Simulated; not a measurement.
## Charge state −1 of Mo_Si in Si3N4 (P6_3/m)

One charge state (−1) of a substitutional impurity in Si3N4 (P6_3/m), run in a cell of 126 host atoms with 1 Si taken out and 1 Mo put in.

Method: plane-wave PAW DFT, PBEsol; relaxation and single points of a defect supercell at fixed charge in a uniform background.

### 1. The structure

The cell holds 126 atoms: 53 Si, 72 N and 1 Mo. Its edges and angles: a = 13.206 Å, b = 13.206 Å, c = 8.731 Å, α = 90.0°, β = 90.0°, γ = 120.0°. It derives from Si3N4 (space group P6_3/m). Nearest the centre at fractional (0.353, 0.473, 0.583): Mo44 at 0.00 Å, N62 at 1.73 Å, N113 at 1.74 Å, N71 at 1.74 Å, N67 at 1.74 Å, Si86 at 2.91 Å, Si2 at 2.91 Å, Si56 at 3.00 Å. The cell carries charge −1.

Known beforehand: the electronic dielectric constant, (4.29, 4.29, 4.37), and the static one, (8.29, 8.29, 8.25), from a response run on this crystal (DFPT, PBEsol) at that run's own cell.

The cell's shortest repeat is 8.7 Å.

Spin is on, and the cell's moment is fixed at 3 μB.

### 2. Geometry, PBEsol

Random displacements of about 0.05 Å break the site symmetry at the start, so that the relaxation can reach a distorted minimum if there is one. Forces are taken at one point at (¼, ¼, ¼). The cell holds 1 electron more than the neutral one, with a uniform background that keeps it neutral on the whole. The moment is locked at 3 μB to get this spin state; other moments, where tried, are runs of their own.

Contents of qm1_M3.relax/input.yaml:

```yaml
crystal:
  lattice:
    - [11.43668588, 6.60297367, 0.0]
    - [-11.43668588, 6.60297367, 0.0]
    - [0.0, 0.0, 8.73076733]
  atoms:
    - { symbol: Si, position: [0.01950046, 0.80655545, 0.25] }
    - { symbol: Si, position: [0.3528338, 0.47322211, 0.25] }
    - { symbol: Si, position: [0.68616713, 0.13988878, 0.25] }
    - { symbol: Si, position: [0.21294502, 0.01950046, 0.08333333] }
    - { symbol: Si, position: [0.54627835, 0.68616713, 0.08333333] }
    - { symbol: Si, position: [0.87961168, 0.3528338, 0.08333333] }
    - { symbol: Si, position: [0.13988878, 0.45372165, 0.08333333] }
    - { symbol: Si, position: [0.47322211, 0.12038832, 0.08333333] }
    - { symbol: Si, position: [0.80655545, 0.78705498, 0.08333333] }
    - { symbol: Si, position: [0.19344455, 0.21294502, 0.25] }
    - { symbol: Si, position: [0.52677789, 0.87961168, 0.25] }
    - { symbol: Si, position: [0.86011122, 0.54627835, 0.25] }
    - { symbol: Si, position: [0.12038832, 0.6471662, 0.25] }
    - { symbol: Si, position: [0.45372165, 0.31383287, 0.25] }
    - { symbol: Si, position: [0.78705498, 0.98049954, 0.25] }
    - { symbol: Si, position: [0.31383287, 0.86011122, 0.08333333] }
    - { symbol: Si, position: [0.6471662, 0.52677789, 0.08333333] }
    - { symbol: Si, position: [0.98049954, 0.19344455, 0.08333333] }
    - { symbol: "N", position: [0.0, 0.66666667, 0.25] }
    - { symbol: "N", position: [0.33333333, 0.33333333, 0.25] }
    - { symbol: "N", position: [0.66666667, 0.0, 0.25] }
    - { symbol: "N", position: [0.0, 0.33333333, 0.08333333] }
    - { symbol: "N", position: [0.33333333, 0.0, 0.08333333] }
    - { symbol: "N", position: [0.66666667, 0.66666667, 0.08333333] }
    - { symbol: "N", position: [0.21345843, 0.45653274, 0.25] }
    - { symbol: "N", position: [0.54679176, 0.12319941, 0.25] }
    - { symbol: "N", position: [0.8801251, 0.78986608, 0.25] }
    - { symbol: "N", position: [0.09025902, 0.8801251, 0.08333333] }
    - { symbol: "N", position: [0.42359235, 0.54679176, 0.08333333] }
    - { symbol: "N", position: [0.75692569, 0.21345843, 0.08333333] }
    - { symbol: "N", position: [0.12319941, 0.57640765, 0.08333333] }
    - { symbol: "N", position: [0.45653274, 0.24307431, 0.08333333] }
    - { symbol: "N", position: [0.78986608, 0.90974098, 0.08333333] }
    - { symbol: "N", position: [0.21013392, 0.09025902, 0.25] }
    - { symbol: "N", position: [0.54346726, 0.75692569, 0.25] }
    - { symbol: "N", position: [0.87680059, 0.42359235, 0.25] }
    - { symbol: "N", position: [0.1198749, 0.21013392, 0.08333333] }
    - { symbol: "N", position: [0.45320824, 0.87680059, 0.08333333] }
    - { symbol: "N", position: [0.78654157, 0.54346726, 0.08333333] }
    - { symbol: "N", position: [0.24307431, 0.78654157, 0.25] }
    - { symbol: "N", position: [0.57640765, 0.45320824, 0.25] }
    - { symbol: "N", position: [0.90974098, 0.1198749, 0.25] }
    - { symbol: Si, position: [0.01950046, 0.80655545, 0.58333333] }
    - { symbol: Mo, position: [0.3528338, 0.47322211, 0.58333333], spin: 3.0 }
    - { symbol: Si, position: [0.68616713, 0.13988878, 0.58333333] }
    - { symbol: Si, position: [0.21294502, 0.01950046, 0.41666667] }
    - { symbol: Si, position: [0.54627835, 0.68616713, 0.41666667] }
    - { symbol: Si, position: [0.87961168, 0.3528338, 0.41666667] }
    - { symbol: Si, position: [0.13988878, 0.45372165, 0.41666667] }
    - { symbol: Si, position: [0.47322211, 0.12038832, 0.41666667] }
    - { symbol: Si, position: [0.80655545, 0.78705498, 0.41666667] }
    - { symbol: Si, position: [0.19344455, 0.21294502, 0.58333333] }
    - { symbol: Si, position: [0.52677789, 0.87961168, 0.58333333] }
    - { symbol: Si, position: [0.86011122, 0.54627835, 0.58333333] }
    - { symbol: Si, position: [0.12038832, 0.6471662, 0.58333333] }
    - { symbol: Si, position: [0.45372165, 0.31383287, 0.58333333] }
    - { symbol: Si, position: [0.78705498, 0.98049954, 0.58333333] }
    - { symbol: Si, position: [0.31383287, 0.86011122, 0.41666667] }
    - { symbol: Si, position: [0.6471662, 0.52677789, 0.41666667] }
    - { symbol: Si, position: [0.98049954, 0.19344455, 0.41666667] }
    - { symbol: "N", position: [0.0, 0.66666667, 0.58333333] }
    - { symbol: "N", position: [0.33333333, 0.33333333, 0.58333333] }
    - { symbol: "N", position: [0.66666667, 0.0, 0.58333333] }
    - { symbol: "N", position: [0.0, 0.33333333, 0.41666667] }
    - { symbol: "N", position: [0.33333333, 0.0, 0.41666667] }
    - { symbol: "N", position: [0.66666667, 0.66666667, 0.41666667] }
    - { symbol: "N", position: [0.21345843, 0.45653274, 0.58333333] }
    - { symbol: "N", position: [0.54679176, 0.12319941, 0.58333333] }
    - { symbol: "N", position: [0.8801251, 0.78986608, 0.58333333] }
    - { symbol: "N", position: [0.09025902, 0.8801251, 0.41666667] }
    - { symbol: "N", position: [0.42359235, 0.54679176, 0.41666667] }
    - { symbol: "N", position: [0.75692569, 0.21345843, 0.41666667] }
    - { symbol: "N", position: [0.12319941, 0.57640765, 0.41666667] }
    - { symbol: "N", position: [0.45653274, 0.24307431, 0.41666667] }
    - { symbol: "N", position: [0.78986608, 0.90974098, 0.41666667] }
    - { symbol: "N", position: [0.21013392, 0.09025902, 0.58333333] }
    - { symbol: "N", position: [0.54346726, 0.75692569, 0.58333333] }
    - { symbol: "N", position: [0.87680059, 0.42359235, 0.58333333] }
    - { symbol: "N", position: [0.1198749, 0.21013392, 0.41666667] }
    - { symbol: "N", position: [0.45320824, 0.87680059, 0.41666667] }
    - { symbol: "N", position: [0.78654157, 0.54346726, 0.41666667] }
    - { symbol: "N", position: [0.24307431, 0.78654157, 0.58333333] }
    - { symbol: "N", position: [0.57640765, 0.45320824, 0.58333333] }
    - { symbol: "N", position: [0.90974098, 0.1198749, 0.58333333] }
    - { symbol: Si, position: [0.01950046, 0.80655545, 0.91666667] }
    - { symbol: Si, position: [0.3528338, 0.47322211, 0.91666667] }
    - { symbol: Si, position: [0.68616713, 0.13988878, 0.91666667] }
    - { symbol: Si, position: [0.21294502, 0.01950046, 0.75] }
    - { symbol: Si, position: [0.54627835, 0.68616713, 0.75] }
    - { symbol: Si, position: [0.87961168, 0.3528338, 0.75] }
    - { symbol: Si, position: [0.13988878, 0.45372165, 0.75] }
    - { symbol: Si, position: [0.47322211, 0.12038832, 0.75] }
    - { symbol: Si, position: [0.80655545, 0.78705498, 0.75] }
    - { symbol: Si, position: [0.19344455, 0.21294502, 0.91666667] }
    - { symbol: Si, position: [0.52677789, 0.87961168, 0.91666667] }
    - { symbol: Si, position: [0.86011122, 0.54627835, 0.91666667] }
    - { symbol: Si, position: [0.12038832, 0.6471662, 0.91666667] }
    - { symbol: Si, position: [0.45372165, 0.31383287, 0.91666667] }
    - { symbol: Si, position: [0.78705498, 0.98049954, 0.91666667] }
    - { symbol: Si, position: [0.31383287, 0.86011122, 0.75] }
    - { symbol: Si, position: [0.6471662, 0.52677789, 0.75] }
    - { symbol: Si, position: [0.98049954, 0.19344455, 0.75] }
    - { symbol: "N", position: [0.0, 0.66666667, 0.91666667] }
    - { symbol: "N", position: [0.33333333, 0.33333333, 0.91666667] }
    - { symbol: "N", position: [0.66666667, 0.0, 0.91666667] }
    - { symbol: "N", position: [0.0, 0.33333333, 0.75] }
    - { symbol: "N", position: [0.33333333, 0.0, 0.75] }
    - { symbol: "N", position: [0.66666667, 0.66666667, 0.75] }
    - { symbol: "N", position: [0.21345843, 0.45653274, 0.91666667] }
    - { symbol: "N", position: [0.54679176, 0.12319941, 0.91666667] }
    - { symbol: "N", position: [0.8801251, 0.78986608, 0.91666667] }
    - { symbol: "N", position: [0.09025902, 0.8801251, 0.75] }
    - { symbol: "N", position: [0.42359235, 0.54679176, 0.75] }
    - { symbol: "N", position: [0.75692569, 0.21345843, 0.75] }
    - { symbol: "N", position: [0.12319941, 0.57640765, 0.75] }
    - { symbol: "N", position: [0.45653274, 0.24307431, 0.75] }
    - { symbol: "N", position: [0.78986608, 0.90974098, 0.75] }
    - { symbol: "N", position: [0.21013392, 0.09025902, 0.91666667] }
    - { symbol: "N", position: [0.54346726, 0.75692569, 0.91666667] }
    - { symbol: "N", position: [0.87680059, 0.42359235, 0.91666667] }
    - { symbol: "N", position: [0.1198749, 0.21013392, 0.75] }
    - { symbol: "N", position: [0.45320824, 0.87680059, 0.75] }
    - { symbol: "N", position: [0.78654157, 0.54346726, 0.75] }
    - { symbol: "N", position: [0.24307431, 0.78654157, 0.91666667] }
    - { symbol: "N", position: [0.57640765, 0.45320824, 0.91666667] }
    - { symbol: "N", position: [0.90974098, 0.1198749, 0.91666667] }
  host:
    repeats: [1, 1, 3]
    atoms:
      - { symbol: Si, position: [0.01950046, 0.80655545, 0.75] }
      - { symbol: Si, position: [0.3528338, 0.47322211, 0.75] }
      # ... 40 more atoms of the perfect host
total_charge: -1
basis:
  ecutwfc: 420
  xc_grid: 2
hamiltonian:
  xc: pbesol
  pseudopotentials: { kind: paw, paw: { folder: soft_1 }, xc_functional: pbe }
kpoints:
  mp_grid: { grid: [1, 1, 1], shift: [0.25, 0.25, 0.25] }
magnetization:
  spin_polarized: true
  initial_magnetization: 3
  spin_locking: { lock_magnetization: hard }
scf:
  occupations: { method: fixed }
  max_iter: 80
output:
  forces: true
  charged_corrections:
    epsilon: [4.29, 4.29, 4.37]
    static_epsilon: [8.29, 8.29, 8.25]
    defect_position: [0.352834, 0.473222, 0.583333]
relax:
  f_tol: 0.02
  max_steps: 80
  random_displacement: { amplitude: 0.05, seed: 1932 }
checkpoint:
  write: "../qm1_M3.relax.run"
  compress: false
  write_wavefunctions: true
  write_every: 100000
```

Command:

```sh
> dft run input.yaml --threads 4 --pin off --max-ram 15073MiB --backend cpu --events-out ev --progress --plain --runs-dir out
```

Numbers of over 12 decimals in the logs are rounded to 6 here.

What it wrote:

```text
[... repeated set-up lines and file paths are left out, and long positions are rounded to six places ...]
Engine: dft, x86_64-unknown-linux-gnu
Pseudopotentials: kind: paw
Pseudopotential: Si, paw, valence charge 4, recommended cutoff 420 eV (normal), soft_1/Si.paw
Pseudopotential: N, paw, valence charge 5, recommended cutoff 420 eV (normal), soft_1/N.paw
Pseudopotential: Mo, paw, valence charge 14, recommended cutoff 420 eV (normal), soft_1/Mo.paw
Functional definition: PBEsol
  exchange = pbesol_x
  correlation = pbesol_c
Crystal: 126 atoms, lattice volume = 1318.628 Å³
Basis set: ecut = 420 eV, 25805 PW (Γ), exchange–correlation on 180×180×120 points (8 copies of the dense FFT grid, shifted against one another)
Bands: 421, of which v1, the nominal top of the filled ones, is band 294 counted from 1 (293 counted from 0)
Symmetry: 1 space group operations
k-points: 1
Non-local potential: Si, projectors of the file, l = 0: 2, l = 1: 2, l = 2: 1
Non-local potential: N, projectors of the file, l = 0: 2, l = 1: 2, l = 2: 1
Non-local potential: Mo, projectors of the file, l = 0: 3, l = 1: 2, l = 2: 2, l = 3: 1
PAW form: soft (Blöchl's): semilocal exchange-correlation on the pseudo side does not see the compensation charge
PAW frozen core: Si, regenerated for the run's functional, and the local potential with it (the file was generated under x = pbe(κ = 0.804, μ = 0.219515), c = pbe(β = 0.066725))
PAW frozen core: N, regenerated for the run's functional, and the local potential with it (the file was generated under x = pbe(κ = 0.804, μ = 0.219515), c = pbe(β = 0.066725))
PAW frozen core: Mo, regenerated for the run's functional, and the local potential with it (the file was generated under x = pbe(κ = 0.804, μ = 0.219515), c = pbe(β = 0.066725))
PAW one-centre angular grid: Si, 110 points (default); XC on 64 Gauss nodes
PAW one-centre angular grid: N, 110 points (default); XC on 64 Gauss nodes
PAW one-centre angular grid: Mo, 590 points (default); XC on 64 Gauss nodes
Initial density: superposition of atomic densities (chi_scale 0.1, normalization cell, long waves kept (reshape's long-wave potential 0.11 eV rms))
Starting moments: Σ|m| = 3 μB on 1 of 126 sites
Initial wavefunctions: pseudopotential atomic-orbital guess
Functional: x = pbesol(κ = 0.804, μ = 0.123457), c = pbesol(β = 0.046)
SCF iter   1: F=—  HF=-65308.509230 eV  |F-HF|=—  |Δ(HF+E_count)|=         —  Δρ=7.40e-2 (↑7.40e-2 ↓7.40e-2)  dr2=2.99e2  dr2_m=1.29e0  M=3.000 μB ∫|m|=3.047 μB  β_m=0.30  ethr=3.10e-3  ⟨swp⟩=6.0  Hψ=3344  notcnv=0  defer=244
preconditioner: auto → Resta (q_TF=auto, 2.384 Å⁻¹)  ε∞=3.6  [insulator: Δε(μ)=0.596 eV  Ē_g=15.247 eV  n_scr=282 (ndim 8)  ℏωp=24.6 eV  f_vac=0.010  ε∞_Penn≈3.6]
spin=Collinear: Resta preconditioning applied to the charge; magnetization (m = ρ↑ − ρ↓) channel mixes plain (no charge-response kernel on spin).
SCF iter   2: F=—  HF=-65236.726877 eV  |F-HF|=—  |Δ(HF+E_count)|=    7.18e1  Δρ=3.85e-2 (↑3.82e-2 ↓3.85e-2)  dr2=7.62e1  dr2_m=7.54e-1  M=3.000 μB ∫|m|=3.056 μB  β_m=0.44  ethr=3.10e-3  ⟨swp⟩=3.0  Hψ=1452  notcnv=0  defer=248
SCF iter   3: F=—  HF=-65215.534853 eV  |F-HF|=—  |Δ(HF+E_count)|=    2.12e1  Δρ=1.42e-2 (↑1.42e-2 ↓1.42e-2)  dr2=5.26e0  dr2_m=1.74e-1  M=3.000 μB ∫|m|=3.069 μB  β_m=0.69  ethr=3.10e-3  ⟨swp⟩=4.0  Hψ=1214  notcnv=0  defer=248
SCF iter   4: F=—  HF=-65214.850933 eV  |F-HF|=—  |Δ(HF+E_count)|=   6.84e-1  Δρ=3.06e-3 (↑3.06e-3 ↓2.47e-3)  dr2=6.09e-1  dr2_m=5.09e-3  M=3.000 μB ∫|m|=3.081 μB  β_m=0.60  ethr=8.97e-4  ⟨swp⟩=3.5  Hψ=1422  notcnv=0  defer=248
SCF iter   5: F=—  HF=-65214.774051 eV  |F-HF|=—  |Δ(HF+E_count)|=   7.69e-2  Δρ=1.01e-3 (↑1.01e-3 ↓9.74e-4)  dr2=4.68e-2  dr2_m=1.62e-4  M=3.000 μB ∫|m|=3.080 μB  β_m=0.79  ethr=1.04e-4  ⟨swp⟩=5.0  Hψ=1212  notcnv=0  defer=251
[...]
Stability checked in part: among states of this total moment the steps that led to this state did not find it unstable. No probe was made; neither looks for a lower state of another moment (fixed_total_moment; see scf.lower_state_search)
Magnetization: 3.0000 μB (295.0000 up, 292.0000 down)
Absolute magnetization: 3.1118 μB (∫|ρ↑−ρ↓|, with the PAW one-centre terms)
Spin contamination: 0.0097 ħ² per cell (⟨S²⟩ above its minimum at these occupations)
Per-site moments (μB) at R_I (Å): [(0.00010147, 0.712023), (0.010610, 0.684602), (7.265412058012989e-5, 0.710678), [... 123 left out ...]
Free energy (F): -65224.253036 eV
Harris-Foulkes:  -65224.253036 eV  (|F-HF|=2.17e-8)
Internal energy: -65224.253036 eV  (E = F + TS)
E sigma→0 (E₀):  -65224.253036 eV
Fermi energy:    11.422334 (↑ 11.422334, ↓ 8.085206) eV
--- Per-component energies (eV) ---
  E_band       = 347.861220
  E_kinetic    = 12363.076748
  E_local      = -19908.039641  (includes V_loc(G=0)·N_el)
  E_nonlocal   = 3811.151755
  E_hartree    = 7081.660516
  E_xc         = -7506.584744
  E_vxc        = -8320.054824  (∫ρ·V_xc dr)
  E_paw        = -38455.536695  (= ΣΔE_a)
  E_vpaw       = -1761.655331  (= ΣTr[D̂ρ^β])
  E_aug_tail   = 0.064711  (compensation charges beyond the density's cutoff)
  E_ewald      = -22613.950817
  E_core_change = 3.905132  (= ΣΔE_core)
  E_smearing   = -0.000000  (= −TS)
  E_closure    = 0.000000  (closes the sum)
  E_deformation_potential = -16.428515  (in the stress; not in F)
  Σ components = -65224.253036   (vs F -65224.253036, Δ=0.00e0)
--- Forces (eV/Å), atoms counted from 1 ---
  atom   1  Si    -0.00017218    -0.00038665     0.00159508
  atom   2  Si    -0.00120927     0.00473627     0.01355378
  [... 41 atoms left out ...]
  atom  44  Mo     0.00067573    -0.00861882    -0.00399182
  [... 7 atoms left out ...]
  atom  52  Si     0.00569153    -0.00186600    -0.00128109
  [... 3 atoms left out ...]
  atom  56  Si    -0.01032397     0.00304235    -0.00078410
  [... 5 atoms left out ...]
  atom  62  N     -0.00373179     0.00166243     0.00003627
  [... 4 atoms left out ...]
  atom  67  N      0.00451214     0.00247158    -0.00405117
  [... 3 atoms left out ...]
  atom  71  N     -0.00209253    -0.00838396    -0.01156663
  [... 14 atoms left out ...]
  atom  86  Si    -0.00084348    -0.00074947    -0.01091816
  [... 2 atoms left out ...]
  atom  89  Si     0.00351657     0.00156895    -0.00858296
  [... 23 atoms left out ...]
  atom 113  N     -0.00565299    -0.00315394     0.00789353
  [... 13 atoms left out ...]
  max |Σ_I F_I| component: 4.81e-5 eV/Å
--- Charged-cell corrections in eV (Makov–Payne, q = -1.000 e, ε = [8.290, 8.290, 8.250]) ---
  F (periodic)     = -65224.253036  (uncorrected; the corrections below are reported, never added to it)
  E_corr1          = +0.218289  (monopole, q²α_M/2ε̄L, of the cell on which ε is isotropic)
  F Makov-Payne    = -65224.034746  (F + E_corr1; no measured alignment; for a localised charge, not one spread in a band: unchecked)
  no potential alignment in this run, which stands beside a crystal: run the host's input off dft write-host-input, and read the two finished runs by dft place-levels (neither reads a slab, a wire or a sheet, whose cell leaves a vacuum)
--- Band table (eV) ---
  k-point 0 ↑: bands = ["-51.3158", "-25.7010", "-25.6312", "-25.5957", [... 413 left out ...] "17.2740", "17.2986", "17.3229", "17.3405"]
  k-point 0 ↓: bands = ["-50.0738", "-24.5222", "-24.1949", "-24.1792", [... 413 left out ...] "17.2896", "17.3151", "17.3445", "17.3561"]
--- Relaxed structure (9 steps of the walk, 8 accepted, 0 SCFs on fresh bases) ---
  F+E_penalty+E_count = -65224.25303582 eV   max|allowed force component| = 1.355e-2 eV/Å
  atoms:
    - { symbol: Si, position: [0.019014, 0.805301, 0.249558] }
    - { symbol: Si, position: [0.351190, 0.473647, 0.248222] }
    [... 41 atoms left out ...]
    - { symbol: Mo, position: [0.370258, 0.476721, 0.583974] }
    [... 7 atoms left out ...]
    - { symbol: Si, position: [0.188799, 0.204291, 0.583995] }
    [... 3 atoms left out ...]
    - { symbol: Si, position: [0.453889, 0.307817, 0.583959] }
    [... 5 atoms left out ...]
    - { symbol: N, position: [0.328734, 0.311249, 0.584108] }
    [... 4 atoms left out ...]
    - { symbol: N, position: [0.210322, 0.459637, 0.583833] }
    [... 3 atoms left out ...]
    - { symbol: N, position: [0.434385, 0.559896, 0.388567] }
    [... 14 atoms left out ...]
    - { symbol: Si, position: [0.351230, 0.473586, 0.919616] }
    [... 2 atoms left out ...]
    - { symbol: Si, position: [0.552302, 0.692692, 0.755378] }
    [... 23 atoms left out ...]
    - { symbol: N, position: [0.434663, 0.559744, 0.779384] }
    [... 13 atoms left out ...]
[key lines of the parts left out:]
SCF converged after 6 iterations
```

Run time: 9.6 min. Hardware: 4 threads of Intel Xeon Platinum 8259CL at 2.50GHz (Skylake/Cascade Lake), shared host; peak memory 5.7 GiB.

The steps of the relaxation:

| step | energy less that of the first step (eV) | largest force component (eV/Å) |
| --- | --- | --- |
| 1 | 0.0000 | 10.3088 |
| 2 | -6.8464 | 3.8442 |
| 3 | -9.2164 | 1.9549 |
| 4 | -9.1966 | 2.3955 |
| 5 | -9.4193 | 0.4576 |
| 6 | -9.4231 | 0.2932 |
| 7 | -9.4471 | 0.0769 |
| 8 | -9.4484 | 0.0459 |
| 9 | -9.4486 | 0.0136 |

Relaxation step 4 was tried and not accepted.

The atoms that moved most (Å, from the sites as typed, ahead of the random displacement, the mean shift of all atoms taken out):

| atom | dx | dy | dz | length |
| --- | --- | --- | --- | --- |
| N113 | -0.022 | 0.158 | 0.252 | 0.298 |
| N71 | -0.027 | 0.157 | -0.250 | 0.297 |
| N62 | 0.199 | -0.177 | 0.002 | 0.267 |
| Mo44 | 0.159 | 0.137 | 0.001 | 0.210 |
| N83 | -0.157 | -0.042 | 0.000 | 0.163 |
| N76 | 0.026 | -0.127 | 0.000 | 0.129 |
| N35 | 0.003 | 0.120 | -0.033 | 0.124 |
| N119 | 0.003 | 0.119 | 0.032 | 0.124 |

The largest force component ends at 0.0136 eV/Å, within the tolerance of 0.02 eV/Å. The energy fell by 9.45 eV, counted from the randomly displaced start.

Neighbours of Mo44 at the end:

| atom | distance (Å) |
| --- | --- |
| N62 | 1.969 |
| N113 | 1.976 |
| N71 | 1.976 |
| N67 | 2.009 |
| N83 | 2.731 |
| Si86 | 2.940 |
| Si2 | 2.941 |
| Si56 | 2.943 |

[end of part 1 of 2]

[Logs are printed without paths, hosts, clocks, repeated set-up lines and the standing remarks that a program may print on its own settings, such as how far it seeks lower states.]

[Hosts, paths, dates, database ids (printed as entryN), source tags and the programs' standing remarks are cut or masked in the printed files.]

[A defect's name tells the site on which it was built; relaxed atoms can leave that site.]

[For some hosts the program warned that the k-mesh of the response run may be too coarse for force constants and the static dielectric constant; such warnings are not shown here.]
